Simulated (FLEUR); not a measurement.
```xyz
4
Lattice="1.749 1.010 6.827 -1.749 1.010 6.827 0.000 -2.019 6.827" Properties=species:S:1:pos:R:3 pbc="T T T" subject="Magnetic state of CrAgS2 from several starts" method="PBE with U = 3.5 eV on Cr d; all-electron FLAPW, Dirac cores, scalar-relativistic bands" program="FLEUR MaX-R8.1" settings_of_one_run="kmax 4.36 1/bohr, gmax 13.1 1/bohr, muffin tin radii Cr: 2.68, Ag: 2.63, S: 1.72 bohr, lmax Cr: [10, 8], Ag: [10, 8], S: [6, 4], hist occupations, smearing width 0.05 eV, mixer Anderson, mixing 0.05, max iterations 120, stop 0.0001 me/bohr³, collinear spin, 8×8×8 k-mesh, double counting FLL, mesh matched on, starting moments 3 0 0 0 μB" cost="3 runs, 74 min in all on 4 MPI ranks of Arm Neoverse V1, shared host (the runs of this entry)" notes="The database entry behind the starting cell differs from later determinations by our own check (c about 0.3 % short). The run is spin-polarised, with a total moment of 3.00 μB a cell. This is the lowest of 3 finished starts, no proof of the ground state." lowest_state_found="ferromagnetic (initial ferro +)" largest_site_spin_moment="3.21 μB" next_finished_state="antiferromagnetic, 30.0 meV a seeded atom higher" spinless_run_over_the_lowest_under_a_u_no_clean_measure_of_the_moments="2854 meV a seeded atom"
Cr    0.000    0.000    0.000
Ag    0.000    0.000    3.195
S     0.000    0.000    5.556
S     0.000    0.000   15.035
```

[Logs and program files are shortened in this print: banners, set-up blocks, solver, clock and traceback lines can be left out without a mark of their own.]

[Logs are printed without paths, hosts, clocks, repeated set-up lines and the standing remarks that a program may print on its own settings, such as how far it seeks lower states.]

[Hosts, paths, dates, database ids (printed as entryN), source tags and the programs' standing remarks are cut or masked in the printed files.]

[Where a cell is said to come from a database of computed structures, the database is the Materials Project.]
